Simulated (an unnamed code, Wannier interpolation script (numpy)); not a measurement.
## MnHg: Hall response at cheaper and tighter settings

Cheaper and tighter settings are run for MnHg. Which results move, and what do they cost?

Calculated with the unnamed code; PBE, plane waves, spinors with spin–orbit coupling; Wannier interpolation.

## 1. Set-up

The structure is cubic, space group Pm-3m (No. 221). Conventional cell: a = 3.315 Å, b = 3.315 Å, c = 3.315 Å, α = 90.00°, β = 90.00°, γ = 90.00°. Nearest to Mn lie 8 Hg at 2.87 Å. Nearest to Hg lie 8 Mn at 2.87 Å. Farther neighbours are not listed.

As a file:

```cif
data_structure
_symmetry_space_group_name_H-M 'P 1'
_symmetry_Int_Tables_number 1
_cell_length_a 3.3150
_cell_length_b 3.3150
_cell_length_c 3.3150
_cell_angle_alpha 90.000
_cell_angle_beta 90.000
_cell_angle_gamma 90.000
_cell_volume 36.43
loop_
_atom_site_label
_atom_site_type_symbol
_atom_site_fract_x
_atom_site_fract_y
_atom_site_fract_z
_atom_site_occupancy
Mn1 Mn 0.50000 0.50000 0.50000 1
Hg2 Hg 0.00000 0.00000 0.00000 1
```

The cell is taken from the Crystallography Open Database. 

## 2. SCF on spinors, the unnamed code

Anomalous and spin Hall currents need spin–orbit coupling here, so the states are spinors from the start. The run fixes the density and the energy scale for the windows of the Wannier step. With the coupling on, the direction of the moments lowers the symmetry and decides which components may be finite. A path through the zone is solved too, as a test for the model.

Starting order: parallel moments, majority spin along (0.00, 0.00, 1.00).

input.yaml reads:

```yaml
crystal:
  lattice:
    - [3.315, 0.0, 0.0]
    - [0.0, 3.315, 0.0]
    - [0.0, 0.0, 3.315]
  atoms:
    - { symbol: Mn, position: [0.5, 0.5, 0.5], spin: 3.5, spin_axis: [0.0, 0.0, 1.0] }
    - { symbol: Hg, position: [0.0, 0.0, 0.0] }
kpoints:
  mp_grid: { grid: [5, 5, 5] }
  band_path:
    path:
      - [0.0, 0.0, 0.0]
      - [0.0, 0.5, 0.0]
      - [0.5, 0.5, 0.0]
      - [0.0, 0.0, 0.0]
      - [0.5, 0.5, 0.5]
      - [0.0, 0.5, 0.0]
    npoints: 15
scf:
  occupations: { method: fermi_dirac, width: 0.05 }
  n_extra_bands: 19
  max_iter: 120
hamiltonian:
  xc: pbe
  pseudopotentials: { kind: nc_fr }
magnetization:
  noncollinear: true
  spin_orbit: true
basis:
  ecutwfc: 910.0
output:
  write_bands: true
  eigenvalues: true
checkpoint:
  write: ck
```

Command:

```sh
dft run input.yaml --threads 2 --pin off --max-ram 5120MiB --backend cpu --events-out ev --progress --plain --runs-dir out
```

Numbers of over 12 decimals in the logs are rounded to 6 here.

Output:

```text
Warning: basis.ecutwfc = 910 eV is below the records' recommended 1306.14654 eV, and the density's cutoff is lower with it unless basis.ecutrho_ratio is high enough to keep the records' density cutoff: compare with a run at a higher cutoff
scf.n_extra_bands = 19 over 35 filled bands (N_el = 35.0): the run solves 54 bands
Engine: dft, aarch64-unknown-linux-gnu
Pseudopotentials: kind: nc_fr
[...]
k-point 0: bands = [... 31 lower, 14.0370, 14.0815, 16.6920, 16.6928, 17.8775, 17.9124, 17.9485, 20.1916, ... 15 higher]
  k-point 1: bands = [... 31 lower, 13.8125, 13.9553, 16.2328, 16.5665, 17.2673, 17.4872, 17.8383, 17.8524, ... 15 higher]
  k-point 2: bands = [... 31 lower, 13.4131, 13.4369, 13.8362, 14.8106, 16.3483, 16.8145, 16.9666, 17.7347, ... 15 higher]
  k-point 17: bands = [... 31 lower, 14.0010, 14.9481, 15.1975, 16.2118, 18.0305, 18.0314, 18.1881, 18.3477, ... 15 higher]
[key lines of the parts left out:]
SCF converged after 11 iterations
Magnetization: |M| = 4.0450 μB,  M = (+0.0000, -0.0000, +4.0450) μB
Free energy (F): -7502.888930 eV
Fermi energy:    16.362728 eV
```

Run time: 43 s. Hardware: 2 threads of Arm Neoverse V1, shared host; peak memory 0.66 GiB.

This step gave:

| Quantity | Value |
| --- | --- |
| Fermi energy | 16.36 eV |
| magnetization | 4.045 μB |

The run ends ferromagnetic, in the typed pattern.

The cutoff lies under the one recommended for these potentials, to save time; total energies need not be converged at it.

## 3. The Wannier set

The dense sums are done on a tight-binding model made from this coarse mesh. The frozen window covers the Fermi energy, where the model has to be best; the outer window reaches high to give the trial orbitals states to project on.

Trial orbitals: Mn 4s, Mn 4p, Mn 3d, Hg 6s, Hg 6p and Hg 5d (36 spinor functions). The windows are counted from the Fermi energy of the run before: outer to 35.9 eV above it, frozen to 2.0 eV.

input.yaml, the sections that differ from step 2:

```yaml
kpoints:
  mp_grid: { grid: [5, 5, 5] }
checkpoint:
  read: ck
  post_process_only: true
output:
  wannier:
    kmesh: [4, 4, 4]
    projections:
      - { species: Mn, l: s, shell: 4 }
      - { species: Mn, l: p, shell: 4 }
      - { species: Mn, l: d, shell: 3 }
      - { species: Hg, l: s, shell: 6 }
      - { species: Hg, l: p, shell: 6 }
      - { species: Hg, l: d, shell: 5 }
    seedname: w
    disentanglement:
      window: [6.48, 52.3]
      frozen_window: [6.48, 18.36]
      conv_tol: 1.0e-07
      mix: 0.5
    minimise: true
    conv_tol: 1.0e-05
    max_iter: 1500
    write_tb: true
    ahc: { kmesh: [16, 16, 16], sigma_tolerance_s_per_cm: 10.0 }
# crystal, scf, hamiltonian, magnetization, basis: as in step 2
```

Output:

```text
[...]
Mn: the file doesn't list 4p, so it is added from the neutral free atom
Hg: the file doesn't list 6p, so it is added from the neutral free atom
[...]
Crystal: 2 atoms, lattice volume = 36.429 Å³
Basis set: ecut = 910 eV, 2301 PW (Γ)
Bands: 54, of which v1, the nominal top of the filled ones, is band 35 counted from 1 (34 counted from 0)
Symmetry: 8 space group operations + 8 with time reversal
[...]
k-point 2: bands = [... 31 lower, 13.4131, 13.4369, 13.8362, 14.8106, 16.3483, 16.8145, 16.9666, 17.7347, ... 15 higher]
  k-point 17: bands = [... 31 lower, 14.0010, 14.9481, 15.1975, 16.2118, 18.0305, 18.0314, 18.1881, 18.3477, ... 15 higher]
Wannier search: line search 1 of at most 1500: gauge-dependent spread (as the search counts it) 16.1621883 Å², largest recent change 5.6e0 Å² and fall left 4.3e-2 Å² against conv_tol 1.0e-5 Å², 0 stops escaped
[key lines of the parts left out:]
Magnetization: |M| = 4.0450 μB,  M = (+0.0000, -0.0000, +4.0450) μB
Free energy (F): -7502.888930 eV
Fermi energy:    16.362728 eV
```

Run time: 3.2 min. Hardware: 2 threads; peak memory 0.96 GiB; 6.4 min of CPU time.

This step gave:

```
gauge-invariant spread                         : 25.36 Å²
total spread                                   : 31.30 Å²
line searches of the spread                    : 37
subspace iterations                            : 73
mean miss of frozen states between mesh points : 0.006958 eV
```

The run warns that some states missed the solver's threshold; the test on the path below shows whether that reached the model.

## 4. Interpolation on dense meshes

The Berry curvature peaks sharply where spin–orbit coupling splits states near the Fermi energy, so the sum is repeated on finer meshes, and a temperature smooths the occupation step.

A script picks the subspace from the projections, lowers the spread by a short descent, and takes spin and orbital operators from the orthonormalised projections. Pairs of states closer than 0.02 eV are damped in the spin and orbital sums (the key broadening serves the optics alone). Meshes are rounded to multiples of the Wannier mesh, and the results are averaged over the point group, which imposes its zeros and equalities. The tops of the windows are set anew from the energies on the Wannier mesh. The key l_leaves_out drops the listed p shells from the orbital operator. Vectors are given as (σ_yz, σ_zx, σ_xy). The axis is that of the majority spin, which the programs print as a positive magnetization (up less down electrons); the magnetic moment of electrons points against their spin, so papers that count along it give the other sign.

berry.in reads:

```
seed = w
model = projections
fermi_energy = 16.36273
temperature = 300
threads = 2
electrons = 19
moments = 0.000 -0.000 3.653  0.000 0.000 0.029
meshes = 16 16 16  36 36 36  56 56 56
reduce_mesh = true
outer_window = 6.48 52.19
frozen_window = 6.48 18.36
subspace_iterations = 15
spread_steps = 150
start = atomic
l_leaves_out = 2 5  # p shells of the metals
broadening = 0.05
plane = -0.0 -0.5 -0.5  0 1 0  0 0 1
plane_points = 61
node_window = 0.2
node_mesh = 14
tight_binding_limit = true
bands_file = bands.tsv
path = 0 0 0  0 0.5 0  0.5 0.5 0  0 0 0  0.5 0.5 0.5  0 0.5 0
check_window = 1.5
```

Command:

```sh
python berry.py berry.in
```

Output:

```text
Wannier interpolation of Berry-phase quantities

 bands 92, functions 36, k-points 64 (4 4 4), neighbours 6
 states in the outer window: 66 to 75; frozen: 22 to 25
 subspace: Omega_I = 25.3150 A^2 after 15 iterations; least singular value of the projections 1.20e-01; spread descent 150 steps; share on the trial orbitals 0.9860
 total spread 31.2344 A^2
   n      centre (A)                     spread (A^2)
   1    1.6642    0.9907    1.6584     0.9633
   2    1.6577    0.9228    1.6576     1.0224
   3    1.6586    1.6565    0.9882     0.9675
   4    1.6574    1.6574    0.9233     1.0222
   5    0.9901    1.6504    1.6564     0.9655
   6    0.9234    1.6573    1.6576     1.0226
[...]
sums are averaged over 16 operations of the point group (8 with time reversal)
 Fermi level of the model for 19 electrons at 300 K: 16.3380 eV (-25 meV from the typed one)

 bands on the path within 1.5 eV of the Fermi level: miss against the run's own, r.m.s. 22.5 meV, largest 168 meV (655 levels)
 model ready after 19 s

 anomalous Hall conductivity at the Fermi level (S/cm)
   mesh            T = 0: yz          zx          xy    |  T: yz          zx          xy       seconds   points summed
   16   16   16          0.0         0.0       -52.3  |         0.0         0.0       -40.3       5.6      4096
   36   36   36          0.0         0.0       -62.6  |         0.0         0.0        43.6       6.6      4800
   56   56   56          0.0         0.0        -9.5  |         0.0         0.0        30.5      24.6     18432
 mesh 16 16 16: spin Hall z:xy x:yz y:zx      75.0     -48.6    -118.2; orbital     986.5     992.8    1035.2; Nernst   0.000   0.000  -0.384
 mesh 36 36 36: spin Hall z:xy x:yz y:zx     124.5     -43.6    -113.7; orbital    1007.6     987.3    1051.7; Nernst   0.000   0.000  -0.255
 mesh 56 56 56: spin Hall z:xy x:yz y:zx     114.6     -32.6    -108.9; orbital    1002.0     966.7    1038.5; Nernst   0.000   0.000  -0.057
 without the off-diagonal position elements, mesh 36 36 36, at T:         0.0         0.0        54.0
 largest part removed by the averaging on the shifted mesh 16 16 16 (noise of model and mesh): ahc 7, shc 40, ohc 38

 at the Fermi level, T = 300 K: states below 18.999, density of states 1.329 /eV a cell
 anomalous Nernst conductivity yz zx xy (A/(m K)):     0.000     0.000    -0.057
 plasma energies xx yy zz (eV):    5.948    5.948    5.759
 spin moment of the model (muB):    0.000    0.000    4.000
 orbital moment about the atoms (muB):   0.0000   0.0000   0.0089
 spin Hall conductivity ((hbar/e) S/cm); rows current, columns field
   x         0.0        0.0        0.0
             0.0        0.0      -32.6
             0.0      108.9        0.0
   y         0.0        0.0       32.6
             0.0        0.0        0.0
          -108.9        0.0        0.0
   z         0.0      114.6        0.0
          -114.6        0.0        0.0
             0.0        0.0        0.0
 orbital (atom-centred) Hall conductivity ((hbar/e) S/cm); rows current, columns field
   x         0.0        0.0        0.0
             0.0        0.0      966.7
             0.0    -1038.5        0.0
   y         0.0        0.0     -966.7
             0.0        0.0        0.0
          1038.5        0.0        0.0
   z         0.0     1002.0        0.0
         -1002.0        0.0        0.0
             0.0        0.0        0.0
[...]
curvature map on 61 x 61 points: largest |Omega| x y z (A^2)        5.6       45.6       31.4

 touching points of neighbouring bands within 0.2 eV: 26 found (6 s; the search isn't exhaustive)
    k (fractional)              lower band  E-EF (eV)  Chern number
   0.0768  -0.2701   0.0000       19       0.163 line or unresolved
  -0.2712   0.0824   0.0000       19       0.163 line or unresolved
   0.2851   0.1394   0.0000       19       0.152 line or unresolved
   0.1684   0.2954   0.0000       19       0.126 line or unresolved
   0.0024  -0.2634   0.0000       19       0.161 line or unresolved
  -0.2639  -0.0195   0.0000       19       0.161 line or unresolved
   0.2944   0.1661   0.0000       19       0.129 line or unresolved
   0.1623   0.2931   0.0000       19       0.133 line or unresolved
   0.1249  -0.2809   0.0000       19       0.157 line or unresolved
  -0.2818   0.1277   0.0000       19       0.157 line or unresolved
   0.0000   0.0000  -0.2615       19       0.164       -1
  -0.2681  -0.0640   0.0000       19       0.162 line or unresolved
  -0.0841  -0.2714  -0.0001       19       0.163 line or unresolved
  -0.0965   0.2740   0.0000       19       0.162 line or unresolved
   0.2726  -0.0901   0.0000       19       0.163 line or unresolved
   0.2693  -0.0721   0.0000       19       0.163 line or unresolved
   0.1432  -0.2864   0.0000       19       0.149 line or unresolved
  -0.0930   0.2733   0.0000       19       0.162 line or unresolved
  -0.2884   0.1490  -0.0001       19       0.146 line or unresolved
   0.1021   0.2752   0.0000       19       0.162 line or unresolved
   0.2749   0.1012   0.0000       19       0.162 line or unresolved
   0.2653   0.0406   0.0000       19       0.162 line or unresolved
   0.0880   0.2722   0.0000       19       0.162 line or unresolved
   0.0000   0.0000   0.2615       19       0.164       +1
  -0.1695   0.2958   0.0000       19       0.125 line or unresolved
   0.3089  -0.1998   0.0000       19       0.064 line or unresolved

 done after 71 s
```

It took 71 s on 2 threads; peak memory 0.33 GiB; 1.9 min of CPU time.

Counting electrons on the dense mesh moves the Fermi energy by -25 meV from the typed one; the mesh and smearing of the self-consistent run and the miss of the model all enter. All sums of the script use the moved value.

The model follows the run's bands within 1.5 eV of the Fermi energy to 23 meV r.m.s. and 168 meV at worst, inside the 50 and 400 meV that were set as limits.

On the meshes from coarse to fine the Hall conductivity along the spin axis at 300 K reads -40, 44 and 30 S/cm. The last step changes it by about 43 %, so the sum is not converged.

On the meshes from coarse to fine the spin Hall component z:xy at 300 K reads 75, 124 and 115 (hbar/e) S/cm. The last step changes it by about 9 %.

T = 300 K, mesh [56, 56, 56]. The anomalous Hall conductivity, xy by shift of the Fermi energy, zero at the neutral filling:

shift of the Fermi energy (eV), anomalous Hall conductivity, xy (S/cm) and a bar from the least value:
```
    -1.50       -148 #######################
    -1.40       -155 #######################
    -1.30       -202 ######################
    -1.20       -211 ######################
    -1.10       -266 #####################
    -1.00       -289 #####################
    -0.90       -342 ####################
    -0.80       -352 ####################
    -0.65       -253 #####################
    -0.55       -198 ######################
    -0.45       -207 ######################
    -0.35       -159 ######################
    -0.25        -75 ########################
    -0.15        -17 ########################
    -0.05         21 #########################
     0.00         30 #########################
     0.05         31 #########################
     0.15         19 #########################
     0.25        -49 ########################
     0.35       -116 #######################
     0.45       -176 ######################
     0.55       -343 ####################
     0.65       -550 #################
     0.80        109 ##########################
     0.90        406 ##############################
     1.00        -90 #######################
     1.10      -1841 
     1.20       -162 ######################
     1.30       -269 #####################
     1.40       -372 ####################
     1.50        238 ############################
```

T = 300 K, mesh [56, 56, 56]. The spin Hall conductivity, z:xy by shift of the Fermi energy, zero at the neutral filling:

| shift of the Fermi energy (eV) | spin Hall conductivity, z:xy ((hbar/e) S/cm) |
| --- | --- |
| -1.50 | 258 |
| -1.40 | 212 |
| -1.30 | 158 |
| -1.20 | 144 |
| -1.10 | 160 |
| -1.00 | 147 |
| -0.90 | 152 |
| -0.80 | 194 |
| -0.65 | 191 |
| -0.55 | 179 |
| -0.45 | 181 |
| -0.35 | 169 |
| -0.25 | 157 |
| -0.15 | 146 |
| -0.05 | 128 |
| 0.00 | 115 |
| 0.05 | 95 |
| 0.15 | 48.7 |
| 0.25 | 22.1 |
| 0.35 | -2.4 |
| 0.45 | -89.2 |
| 0.55 | -205 |
| 0.65 | -286 |
| 0.80 | -204 |
| 0.90 | -194 |
| 1.00 | -190 |
| 1.10 | -139 |
| 1.20 | -79.5 |
| 1.30 | 10.2 |
| 1.40 | -31.1 |
| 1.50 | 55.3 |

## 5. SCF on spinors, the unnamed code

The chain is run anew with the cutoff, the self-consistent mesh and the top of the frozen window raised together, so their effects aren't told apart.

Starting order: parallel moments, majority spin along (0.00, 0.00, 1.00).

input.yaml, the sections that differ from step 3:

```yaml
kpoints:
  mp_grid: { grid: [6, 6, 6] }
  band_path:
    path:
      - [0.0, 0.0, 0.0]
      - [0.0, 0.5, 0.0]
      - [0.5, 0.5, 0.0]
      - [0.0, 0.0, 0.0]
      - [0.5, 0.5, 0.5]
      - [0.0, 0.5, 0.0]
    npoints: 15
basis:
  ecutwfc: 1040.0
output:
  write_bands: true
  eigenvalues: true
checkpoint:
  write: ck
# crystal, scf, hamiltonian, magnetization: as in step 3
```

Command:

```sh
dft run input.yaml --threads 2 --pin off --max-ram 5120MiB --backend cpu --events-out ev --progress --plain --runs-dir out
```

Output:

```text
[...]
Crystal: 2 atoms, lattice volume = 36.429 Å³
Basis set: ecut = 1040 eV, 2777 PW (Γ)
Bands: 54, of which v1, the nominal top of the filled ones, is band 35 counted from 1 (34 counted from 0)
Symmetry: 8 space group operations + 8 with time reversal
[...]
k-points: 40 of 216 (time reversal used)
[...]
k-point 0: bands = [... 31 lower, 14.0153, 14.0647, 16.7002, 16.7026, 17.8000, 17.8384, 17.8714, 20.1953, ... 15 higher]
  k-point 1: bands = [... 31 lower, 13.8567, 13.9555, 16.4578, 16.6059, 17.3537, 17.5155, 17.7835, 18.4676, ... 15 higher]
  k-point 2: bands = [... 31 lower, 13.5103, 13.8409, 14.4245, 15.3953, 16.4102, 16.8799, 17.0165, 17.6816, ... 15 higher]
  k-point 39: bands = [... 31 lower, 14.4574, 14.6868, 14.9225, 16.6326, 16.7517, 18.3050, 18.3081, 19.7326, ... 15 higher]
[key lines of the parts left out:]
SCF converged after 11 iterations
Magnetization: |M| = 4.0338 μB,  M = (+0.0000, +0.0000, +4.0338) μB
Free energy (F): -7503.410941 eV
Fermi energy:    16.370802 eV
```

Elapsed: 73 s, on 2 threads; peak memory 0.75 GiB; 2.4 min of CPU time.

Numbers from this step:

| Item | Value |
| --- | --- |
| Fermi energy | 16.37 eV |
| magnetization | 4.034 μB |

The run ends ferromagnetic, in the typed pattern.

Against the run before, the free energy moves by -261 meV an atom.

## 6. Wannier functions

The Wannier step is made anew for this run.

Trial orbitals: Mn 4s, Mn 4p, Mn 3d, Hg 6s, Hg 6p and Hg 5d (36 spinor functions). The windows are counted from the Fermi energy of the run before: outer to 35.9 eV above it, frozen to 3.0 eV.

input.yaml, the sections that differ from step 5:

```yaml
kpoints:
  mp_grid: { grid: [6, 6, 6] }
checkpoint:
  read: ck
  post_process_only: true
output:
  wannier:
    kmesh: [4, 4, 4]
    projections:
      - { species: Mn, l: s, shell: 4 }
      - { species: Mn, l: p, shell: 4 }
      - { species: Mn, l: d, shell: 3 }
      - { species: Hg, l: s, shell: 6 }
      - { species: Hg, l: p, shell: 6 }
      - { species: Hg, l: d, shell: 5 }
    seedname: w
    disentanglement:
      window: [6.48, 52.31]
      frozen_window: [6.48, 19.37]
      conv_tol: 1.0e-07
      mix: 1.0
    minimise: true
    conv_tol: 1.0e-05
    max_iter: 1500
    write_tb: true
    ahc: { kmesh: [16, 16, 16], sigma_tolerance_s_per_cm: 10.0 }
# crystal, scf, hamiltonian, magnetization, basis: as in step 5
```

Output:

```text
[...]
Mn: the file doesn't list 4p, so it is added from the neutral free atom
Hg: the file doesn't list 6p, so it is added from the neutral free atom
[...]
Crystal: 2 atoms, lattice volume = 36.429 Å³
Basis set: ecut = 1040 eV, 2777 PW (Γ)
Bands: 54, of which v1, the nominal top of the filled ones, is band 35 counted from 1 (34 counted from 0)
Symmetry: 8 space group operations + 8 with time reversal
[...]
k-point 0: bands = [... 31 lower, 14.0153, 14.0647, 16.7002, 16.7026, 17.8000, 17.8384, 17.8714, 20.1953, ... 15 higher]
  k-point 1: bands = [... 31 lower, 13.8567, 13.9555, 16.4578, 16.6059, 17.3537, 17.5155, 17.7835, 18.4676, ... 15 higher]
  k-point 2: bands = [... 31 lower, 13.5103, 13.8409, 14.4245, 15.3953, 16.4102, 16.8799, 17.0165, 17.6816, ... 15 higher]
  k-point 39: bands = [... 31 lower, 14.4574, 14.6868, 14.9225, 16.6326, 16.7517, 18.3050, 18.3081, 19.7326, ... 15 higher]
[...]
[key lines of the parts left out:]
Magnetization: |M| = 4.0338 μB,  M = (-0.0000, -0.0000, +4.0338) μB
Free energy (F): -7503.410941 eV
Fermi energy:    16.370802 eV
```

Elapsed: 4 min, on 2 threads; peak memory 1.1 GiB.

This step gave:

```yaml
gauge_invariant_spread: 25.72 Å²
total_spread: 31.85 Å²
line_searches_of_the_spread: 38
subspace_iterations: 38
mean_miss_of_frozen_states_between_mesh_points: 0.01239 eV
```

The run warns that some states missed the solver's threshold; the test on the path below shows whether that reached the model.

(Continued in part 2 of 2.)

[Logs and program files are shortened in this print: banners, set-up blocks, solver, clock and traceback lines can be left out without a mark of their own.]

[Logs are printed without paths, hosts, clocks, repeated set-up lines and the standing remarks that a program may print on its own settings, such as how far it seeks lower states.]

[Hosts, paths, dates, database ids (printed as entryN), source tags and the programs' standing remarks are cut or masked in the printed files.]

[Where a cell is said to come from a database of computed structures, the database is the Materials Project.]

[Lattice constants of own cells that a recipe calls measured were typed without a cited source.]
